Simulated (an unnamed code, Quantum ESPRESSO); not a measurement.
# AlP (F-43m): third-order response, part 2 of 3

Aim: Raman and infrared lines of AlP (F-43m).

Quantum ESPRESSO 8.0 development, patched; DFT LDA, scalar-relativistic, plane waves, PseudoDojo norm-conserving pseudopotentials.

So far. Step 2 (A probe with smearing): A gap of 1.4 eV opens on this mesh, so the crystal is taken as an insulator; the start stands at -1.1 GPa. Step 4 (Self-consistent run for the response): The cell stands at -0.002 GPa, close enough for phonons. The relaxed cell has a = 5.427 Å (conventional setting).

The database entry behind the starting cell differs from later determinations by our own check (0.1 to 0.3 % short, probably kX units), so it need not match the best structure at ambient conditions.

### 5. Linear response at Γ

At q = 0 one unit cell holds all displacements; symmetry groups them into irreducible representations that are solved one by one. The response to a field gives ε∞ and the Born charges, which polar modes need. Third-order response adds the Raman tensors.

Contents of ph.in:

```
phonons
 &inputph
    prefix='x',
    outdir='./tmp',
    fildyn='g.dyn',
    tr2_ph=1.0d-18,
    epsil=.true.,
    lraman=.true.,
    elop=.true.,
 /
0.000000000000 0.000000000000 0.000000000000
```

The run is started by

```sh
> OMP_NUM_THREADS=1 mpirun -n 2 ph.x -nk 2 -in ph.in > ph.out
```

The program printed:

```text
[banners, grids, parts of the stress and lines that vanish by symmetry left out]
[banner, memory and clock lines left out]
Program PHONON v.8.0dev

     Dynamical matrices for q-points given in input
     (   1q-points):
       N         xq(1)         xq(2)         xq(3)
       1   0.000000000   0.000000000   0.000000000

     ./tmp/x.save/

     IMPORTANT: XC functional enforced from input :
     Exchange-correlation= PW
                           (   1   4   0   0   0   0   0)
     Any further DFT definition will be discarded
     Please, verify this is what you really want

     G-vector sticks info

     Reading collected, re-writing distributed wavefunctions in ./tmp/

     Number and degeneracy of irreps per q-point
       N         xq(1)         xq(2)         xq(3)   N irreps
       1   0.000000000   0.000000000   0.000000000       2
        3   3

     Calculation of q =    0.0000000   0.0000000   0.0000000

     phonons

     bravais-lattice index     =            0
     lattice parameter (alat)  =       7.2512  a.u.
     unit-cell volume          =     269.5934 (a.u.)^3
     number of atoms/cell      =            2
     number of atomic types    =            2
     kinetic-energy cut-off    =      48.0000  Ry
     charge density cut-off    =     192.0000  Ry
     convergence threshold     =      1.0E-18
     beta                      =       0.7000
     number of iterations used =            4
     Exchange-correlation= PW
                           (   1   4   0   0   0   0   0)

     celldm(1)=    7.25117  celldm(2)=    0.00000  celldm(3)=    0.00000
     celldm(4)=    0.00000  celldm(5)=    0.00000  celldm(6)=    0.00000

     crystal axes: (cart. coord. in units of alat)
               a(1) = ( -0.7071  0.0000  0.7071 )
               a(2) = (  0.0000  0.7071  0.7071 )
               a(3) = ( -0.7071  0.7071  0.0000 )

     reciprocal axes: (cart. coord. in units 2 pi/alat)
               b(1) = ( -0.7071 -0.7071  0.7071 )
               b(2) = (  0.7071  0.7071  0.7071 )
               b(3) = ( -0.7071  0.7071 -0.7071 )

     Atoms inside the unit cell:

     Cartesian axes

     site n.  atom      mass           positions (alat units)
        1  Al     26.9815   tau(    1) = (    0.00000    0.00000    0.00000  )
        2  P      30.9738   tau(    2) = (   -0.35355    0.35355    0.35355  )

     Computing dynamical matrix for
                    q = (   0.0000000   0.0000000   0.0000000 )

     25 Sym.Ops. (with q -> -q+G )

     G cutoff =  255.7159  (  12039 G-vectors)     FFT grid: ( 32, 32, 32)
     number of k points=    29
                       cart. coord. in units 2pi/alat
        k(    1) = (   0.0000000   0.0000000   0.0000000), wk =   0.0039062
        k(    2) = (  -0.0883883   0.0883883  -0.0883883), wk =   0.0312500
        k(    3) = (  -0.1767767   0.1767767  -0.1767767), wk =   0.0312500
        [... further k-points left out ...]

     PseudoPot. # 1 for Al read from file:
     ./pseudo/Al.upf
     Pseudo is Norm-conserving + core correction, Zval =  3.0

     PseudoPot. # 2 for P  read from file:
     ./pseudo/P.upf
     Pseudo is Norm-conserving + core correction, Zval =  5.0

     Mode symmetry, T_d (-43m)  point group:

     Electric field:
     Dielectric constant
     Born effective charges as d Force / d E
     Raman tensor
     Electro-optic tensor

     Atomic displacements:
     There are    2 irreducible representations

     Representation     1      3 modes -  To be done

     Representation     2      3 modes -  To be done

     Alpha used in Ewald sum =   2.0000

     Electric Fields Calculation

     The passes end when |ddv_scf|^2 is under  1.7E-19 (on this mesh; tr2_ph alone asks  1.0E-18)

      iter #   1   av.it.:   6.9
      thresh= 1.000E-02 alpha_mix =  0.700 |ddv_scf|^2 =  6.177E-07

      [... iterations left out ...]
      iter #   8   av.it.:  11.3
      thresh= 8.094E-11 alpha_mix =  0.700 |ddv_scf|^2 =  2.235E-20

     End of electric fields calculation

          Dielectric constant in cartesian axis

          (       8.558637189       0.000000000      -0.000000000 )
          (       0.000000000       8.558637189      -0.000000000 )
          (      -0.000000000      -0.000000000       8.558637189 )

          Effective charges (d Force / dE) in cartesian axis without acoustic sum rule applied (asr)

           atom    1  Al    Mean Z*:        2.19406
      Ex  (        2.19406       -0.00000        0.00000 )
      Ey  (       -0.00000        2.19406        0.00000 )
      Ez  (        0.00000        0.00000        2.19406 )
           atom    2  P     Mean Z*:       -2.24524
      Ex  (       -2.24524        0.00000       -0.00000 )
      Ey  (        0.00000       -2.24524       -0.00000 )
      Ez  (        0.00000        0.00000       -2.24524 )

          Effective charges Sum: Mean:       -0.05118
             -0.05118        0.00000        0.00000
              0.00000       -0.05118        0.00000
             -0.00000       -0.00000       -0.05118

          Effective charges (d Force / dE) in cartesian axis with asr applied:
           atom    1  Al    Mean Z*:        2.21965
      E*x (        2.21965       -0.00000        0.00000 )
      E*y (       -0.00000        2.21965        0.00000 )
      E*z (       -0.00000       -0.00000        2.21965 )
           atom    2  P     Mean Z*:       -2.21965
      E*x (       -2.21965        0.00000       -0.00000 )
      E*y (        0.00000       -2.21965       -0.00000 )
      E*z (        0.00000        0.00000       -2.21965 )

     Calling punch_plot_e
     Writing on file  drho

     Computing Pc [DH,Drho] |psi>

     Derivative coefficient:  0.001000    Threshold: 1.00E-12
     Message from routine dhdrhopsi:
     some bands at k + dk did not converge to eth_ns: the Raman tensors may be inaccurate, compare with a run at another eth_ns or dek
     Non-scf  u_k: avg # of iterations = 20.8
     Non-scf Du_k: avg # of iterations = 26.7

          Dielectric constant from finite-differences

          (       8.558120908      -0.000000000      -0.000000000 )
          (      -0.000000000       8.558120908       0.000000000 )
          (       0.000000000       0.000000000       8.558120908 )

              Electro-optic tensor is defined as
            the derivative of the dielectric tensor
              with respect to one electric field
                 units are Rydberg a.u.

            to obtain the static chi^2 multiply by 1/2

            to convert to pm/Volt multiply per 2.7502

          Electro-optic tensor in cartesian axis:

          (      -0.000000000      -0.000000000       0.000000000 )
          (      -0.000000000      -0.000000000     -31.065749134 )
          (      -0.000000000     -31.065749134       0.000000000 )

          (      -0.000000000      -0.000000000     -31.065749134 )
          (      -0.000000000      -0.000000000      -0.000000000 )
          (     -31.065749134      -0.000000000      -0.000000000 )

          (       0.000000000     -31.065749134       0.000000000 )
          (     -31.065749134       0.000000000      -0.000000000 )
          (       0.000000000       0.000000000       0.000000000 )

          Electro-optic tensor: contribution #   1

          (       0.000000000       0.000000000      -0.000000000 )
          (       0.000000000       0.000000000     -30.897268826 )
          (       0.000000000     -30.897268826      -0.000000000 )

          (       0.000000000      -0.000000000     -30.897268826 )
          (      -0.000000000      -0.000000000      -0.000000000 )
          (     -30.897268826      -0.000000000       0.000000000 )

          (       0.000000000     -30.897268826      -0.000000000 )
          (     -30.897268826       0.000000000       0.000000000 )
          (      -0.000000000       0.000000000      -0.000000000 )

          Electro-optic tensor: contribution #   2

          (      -0.000000000       0.000000000      -0.000000000 )
          (      -0.000000000       0.000000000      -0.168480308 )
          (       0.000000000      -0.168480308      -0.000000000 )

          (       0.000000000      -0.000000000      -0.168480308 )
          (       0.000000000      -0.000000000      -0.000000000 )
          (      -0.168480308      -0.000000000       0.000000000 )

          (      -0.000000000      -0.168480308      -0.000000000 )
          (      -0.168480308      -0.000000000       0.000000000 )
          (      -0.000000000       0.000000000      -0.000000000 )

     Computing Second order response

      iter #   1   av.it.:  11.0
      thresh= 1.000E-02 alpha_mix =  0.700 |ddv_scf|^2 =  5.280E-06

      [... iterations left out ...]
      iter #  11   av.it.:  12.5
      thresh= 6.462E-11 alpha_mix =  0.700 |ddv_scf|^2 =  8.797E-21

          Raman tensor (au^-1) in cartesian axis

           atom      1
          (       0.000000000      -0.000000000      -0.000000000 )
          (       0.000000000      -0.000000000       0.733971826 )
          (      -0.000000000       0.733971826      -0.000000000 )

          (       0.000000000       0.000000000       0.733971826 )
          (       0.000000000       0.000000000       0.000000000 )
          (       0.733971826      -0.000000000      -0.000000000 )

          (      -0.000000000       0.733971826      -0.000000000 )
          (       0.733971826      -0.000000000      -0.000000000 )
          (      -0.000000000       0.000000000       0.000000000 )

           atom      2
          (       0.000000000       0.000000000       0.000000000 )
          (       0.000000000      -0.000000000      -0.740075793 )
          (       0.000000000      -0.740075793      -0.000000000 )

          (      -0.000000000       0.000000000      -0.740075793 )
          (      -0.000000000      -0.000000000       0.000000000 )
          (      -0.740075793      -0.000000000       0.000000000 )

          (       0.000000000      -0.740075793       0.000000000 )
          (      -0.740075793      -0.000000000       0.000000000 )
          (       0.000000000       0.000000000       0.000000000 )

     Raman tensor (A^2)

     atom #    1    pol.  1
      0.526025914810E-15     -0.526025914810E-15     -0.474441923659E-15
      0.641186563403E-15     -0.307697283914E-15      0.440941558526E+01
     -0.474441923659E-15      0.440941558526E+01     -0.180839904162E-14
     atom #    1    pol.  2
      0.164165440187E-14      0.359281275066E-15      0.440941558526E+01
      0.169323839302E-14      0.307697283914E-15      0.102625983404E-14
[...]
atom #    1    pol.  3
[...]
atom #    2    pol.  1
[...]
atom #    2    pol.  2
[...]
atom #    2    pol.  3
[...]
0.368457079656E-16      0.129711140999E-14      0.368457079656E-16

     Representation #   1 modes #   1   2   3

     Self-consistent Calculation

     The passes end when |ddv_scf|^2 is under  1.7E-19 (on this mesh; tr2_ph alone asks  1.0E-18)

      iter #   1   av.it.:   6.4
      thresh= 1.000E-02 alpha_mix =  0.700 |ddv_scf|^2 =  1.452E-07

      [... iterations left out ...]
      iter #   8   av.it.:  11.4
      thresh= 1.060E-10 alpha_mix =  0.700 |ddv_scf|^2 =  1.104E-20

     End of self-consistent calculation

     Convergence has been achieved

     Representation #   2 modes #   4   5   6

     Self-consistent Calculation

     The passes end when |ddv_scf|^2 is under  1.7E-19 (on this mesh; tr2_ph alone asks  1.0E-18)

      iter #   1   av.it.:   5.1
      thresh= 1.000E-02 alpha_mix =  0.700 |ddv_scf|^2 =  4.596E-09

      [... iterations left out ...]
      iter #   8   av.it.:  11.1
      thresh= 1.028E-10 alpha_mix =  0.700 |ddv_scf|^2 =  1.516E-20

     End of self-consistent calculation

     Convergence has been achieved

     Number of q in the star =    1
     List of q in the star:
          1   0.000000000   0.000000000   0.000000000

          Dielectric constant in cartesian axis

          (       8.558637189       0.000000000      -0.000000000 )
          (       0.000000000       8.558637189      -0.000000000 )
          (      -0.000000000      -0.000000000       8.558637189 )

          Effective charges (d Force / dE) in cartesian axis without acoustic sum rule applied (asr)

           atom    1  Al    Mean Z*:        2.19406
      Ex  (        2.19406       -0.00000        0.00000 )
      Ey  (       -0.00000        2.19406        0.00000 )
      Ez  (        0.00000        0.00000        2.19406 )
           atom    2  P     Mean Z*:       -2.24524
      Ex  (       -2.24524        0.00000       -0.00000 )
      Ey  (        0.00000       -2.24524       -0.00000 )
      Ez  (        0.00000        0.00000       -2.24524 )

          Effective charges Sum: Mean:       -0.05118
             -0.05118        0.00000        0.00000
              0.00000       -0.05118        0.00000
             -0.00000       -0.00000       -0.05118

          Effective charges (d Force / dE) in cartesian axis with asr applied:
           atom    1  Al    Mean Z*:        2.21965
      E*x (        2.21965       -0.00000        0.00000 )
      E*y (       -0.00000        2.21965        0.00000 )
      E*z (       -0.00000       -0.00000        2.21965 )
           atom    2  P     Mean Z*:       -2.21965
      E*x (       -2.21965        0.00000       -0.00000 )
      E*y (        0.00000       -2.21965       -0.00000 )
      E*z (        0.00000        0.00000       -2.21965 )

     Diagonalizing the dynamical matrix

     q = (    0.000000000   0.000000000   0.000000000 )

 **************************************************************************
     freq (    1) =      -0.012887 [THz] =      -0.429850 [cm-1]
     freq (    2) =      -0.012887 [THz] =      -0.429850 [cm-1]
     freq (    3) =      -0.012887 [THz] =      -0.429850 [cm-1]
     freq (    4) =      13.221448 [THz] =     441.020046 [cm-1]
     freq (    5) =      13.221448 [THz] =     441.020046 [cm-1]
     freq (    6) =      13.221448 [THz] =     441.020046 [cm-1]
 **************************************************************************

     Mode symmetry, T_d (-43m)  point group:

     freq (   1-   3) =         -0.4  [cm-1]   --> T_2  G_15 P_4   I+R
     freq (   4-   6) =        441.0  [cm-1]   --> T_2  G_15 P_4   I+R
```

Numbers from this step:

```yaml
miss_of_the_charge_sum_rule: 0.05118 e
largest_acoustic_frequency_at_the_zone_centre_before_the_sum_rule: -0.43 cm⁻¹
highest_optical_zone_centre_mode_no_lo_to_term: 441.0 cm⁻¹
lowest_optical_zone_centre_mode: 441.0 cm⁻¹
mean_high_frequency_dielectric_constant: 8.559
largest_born_charge_in_size_third_of_the_trace: 2.245 e
```

Born charge (rows field, columns displacement), before the sum rule (e), principal values of the symmetric part by kind of site:

```
atom  atoms with these values    low  middle   high   mean
 Al1                        1   2.19    2.19   2.19   2.19
  P2                        1  -2.25   -2.25  -2.25  -2.25
```

In full for Al1:

```
2.19 0.00 0.00
0.00 2.19 0.00
0.00 0.00 2.19
```

High-frequency dielectric tensor:

```
8.56 0.00 0.00
0.00 8.56 0.00
0.00 0.00 8.56
```

The acoustic modes at Γ come out as far as 0.4 cm⁻¹ from zero, where they should vanish, a small numerical error; the Born charges miss their sum rule by 0.051 e, too much: mesh or cutoff is short for the field response.

### 6. Zone-centre analysis

A rigid shift of the crystal must cost nothing, but grids and finite bases break this; the acoustic sum rule is imposed before the matrix is diagonalised again. With Born charges the intensities follow, and the static dielectric tensor.

Contents of dynmat.in:

```
 &input
    fildyn='g.dyn',
    asr='simple',
    fileig='dynmat.eig',
    lperm=.true.,
 /
```

The run is started by

```sh
> dynmat.x -in dynmat.in > dynmat.out
```

The program printed:

```text
[banner, memory and clock lines left out]
Program DYNMAT v.8.0dev

     Reading Dynamical Matrix from file g.dyn
     ...Force constants read
     ...epsilon and Z* read
     ...Raman cross sections read
     A direction for q was not specified:TO-LO splitting will be absent

     Polarizability (A^3 units)
     multiply by 0.284128 for Clausius-Mossotti correction (not under assume_isolated = 'mt')
        24.029586    0.000000   -0.000000
         0.000000   24.029586   -0.000000
        -0.000000   -0.000000   24.029586

     IR activities are in (D/A)^2/amu units
     Raman activities are in A^4/amu units
     multiply Raman by 0.006517 for Clausius-Mossotti correction (not under assume_isolated = 'mt')

# mode   [cm-1]    [THz]      IR          Raman   depol.fact
    1     -0.00   -0.0000    0.0000         0.0005    0.7500
    2     -0.00   -0.0000    0.0000         0.0005    0.7500
    3      0.00    0.0000    0.0000         0.0005    0.7500
    4    441.02   13.2215    7.8826        28.5345    0.7500
    5    441.02   13.2215    7.8826        28.5345    0.7500
    6    441.02   13.2215    7.8826        28.5345    0.7500

Electronic dielectric permittivity tensor (relative, adimensional)
         8.558637    0.000000   -0.000000
         0.000000    8.558637   -0.000000
        -0.000000   -0.000000    8.558637

 ... with zone-center polar mode contributions
        10.722328   -0.000000    0.000000
        -0.000000   10.722328    0.000000
         0.000000    0.000000   10.722328
```

Numbers from this step:

```
mean static dielectric constant : 10.72
```

Unit eigenvectors of the mass-weighted matrix after the sum rule; no LO-TO term. The modes at Γ (shares of kinetic energy by element, %):

| mode | frequency (cm⁻¹) | symmetry | Al % | P % |
| --- | --- | --- | --- | --- |
| 1 | 0.0 | acoustic | 47 | 53 |
| 2 | 0.0 | acoustic | 47 | 53 |
| 3 | 0.0 | acoustic | 47 | 53 |
| 4 | 441.0 | T2 | 53 | 47 |
| 5 | 441.0 | T2 | 53 | 47 |
| 6 | 441.0 | T2 | 53 | 47 |

Displacements in mode 4 (441.0 cm⁻¹), the largest set to 1:
```
Al1  1.00  0.00  0.00
P2  -0.87  0.00  0.00
```

Degenerate modes summed, no LO-TO term. Infrared lines, with heights relative to the strongest:

```
position (cm⁻¹)  lines merged  label  IR intensity, relative
            441             3     T2                     100
```

Degenerate modes summed. Raman lines, with heights relative to the strongest:

```csv
position (cm⁻¹),lines merged,label,"Raman activity, relative"
441,3,T2,100
```

Static dielectric tensor (ions relaxed, fixed cell):

```
10.72  0.00  0.00
 0.00 10.72  0.00
 0.00  0.00 10.72
```

The rule moves no optical mode by more than 0.1 cm⁻¹.

### 7. Sum rules set otherwise (asr crystal)

The rule can be imposed in more than one way; the choices should agree where the raw error is small.

Contents of dynmat.in:

```
 &input
    fildyn='g.dyn',
    asr='crystal',
    fileig='dynmat.eig',
    lperm=.true.,
 /
```

The run is started by

```sh
> dynmat.x -in dynmat.in > dynmat.out
```

The program printed:

```text
[banner, memory and clock lines left out]
Program DYNMAT v.8.0dev

     Reading Dynamical Matrix from file g.dyn
     ...Force constants read
     ...epsilon and Z* read
     ...Raman cross sections read
     Acoustic Sum Rule: || Z*(ASR) - Z*(orig)|| =    6.268078E-02
     Acoustic Sum Rule: ||dyn(ASR) - dyn(orig)||=    9.219002E-07
     A direction for q was not specified:TO-LO splitting will be absent

     Polarizability (A^3 units)
     multiply by 0.284128 for Clausius-Mossotti correction (not under assume_isolated = 'mt')
        24.029586    0.000000   -0.000000
         0.000000   24.029586   -0.000000
        -0.000000   -0.000000   24.029586

     IR activities are in (D/A)^2/amu units
     Raman activities are in A^4/amu units
     multiply Raman by 0.006517 for Clausius-Mossotti correction (not under assume_isolated = 'mt')

# mode   [cm-1]    [THz]      IR          Raman   depol.fact
    1      0.00    0.0000    0.0000         0.0005    0.7500
    2      0.00    0.0000    0.0000         0.0005    0.7500
    3      0.00    0.0000    0.0000         0.0005    0.7500
    4    441.02   13.2214    7.8826        28.5345    0.7500
    5    441.02   13.2214    7.8826        28.5345    0.7500
    6    441.02   13.2214    7.8826        28.5345    0.7500

Electronic dielectric permittivity tensor (relative, adimensional)
         8.558637    0.000000   -0.000000
         0.000000    8.558637   -0.000000
        -0.000000   -0.000000    8.558637

 ... with zone-center polar mode contributions
        10.722330    0.000000    0.000000
         0.000000   10.722330    0.000000
         0.000000    0.000000   10.722330
```

Zone-centre frequencies as printed; negative means imaginary. Modes:

```csv
mode,frequency (cm⁻¹)
1,0
2,0
3,0
4,441
5,441
6,441
```

Against the first rule no mode moves by more than 0.1 cm⁻¹.

[end of part 2 of 3]

[Host names and launcher messages were left out of these logs when they were recorded.]

[Logs are printed without paths, hosts, clocks, repeated set-up lines and the standing remarks that a program may print on its own settings, such as how far it seeks lower states.]

[Hosts, paths, dates, database ids (printed as entryN), source tags and the programs' standing remarks are cut or masked in the printed files.]
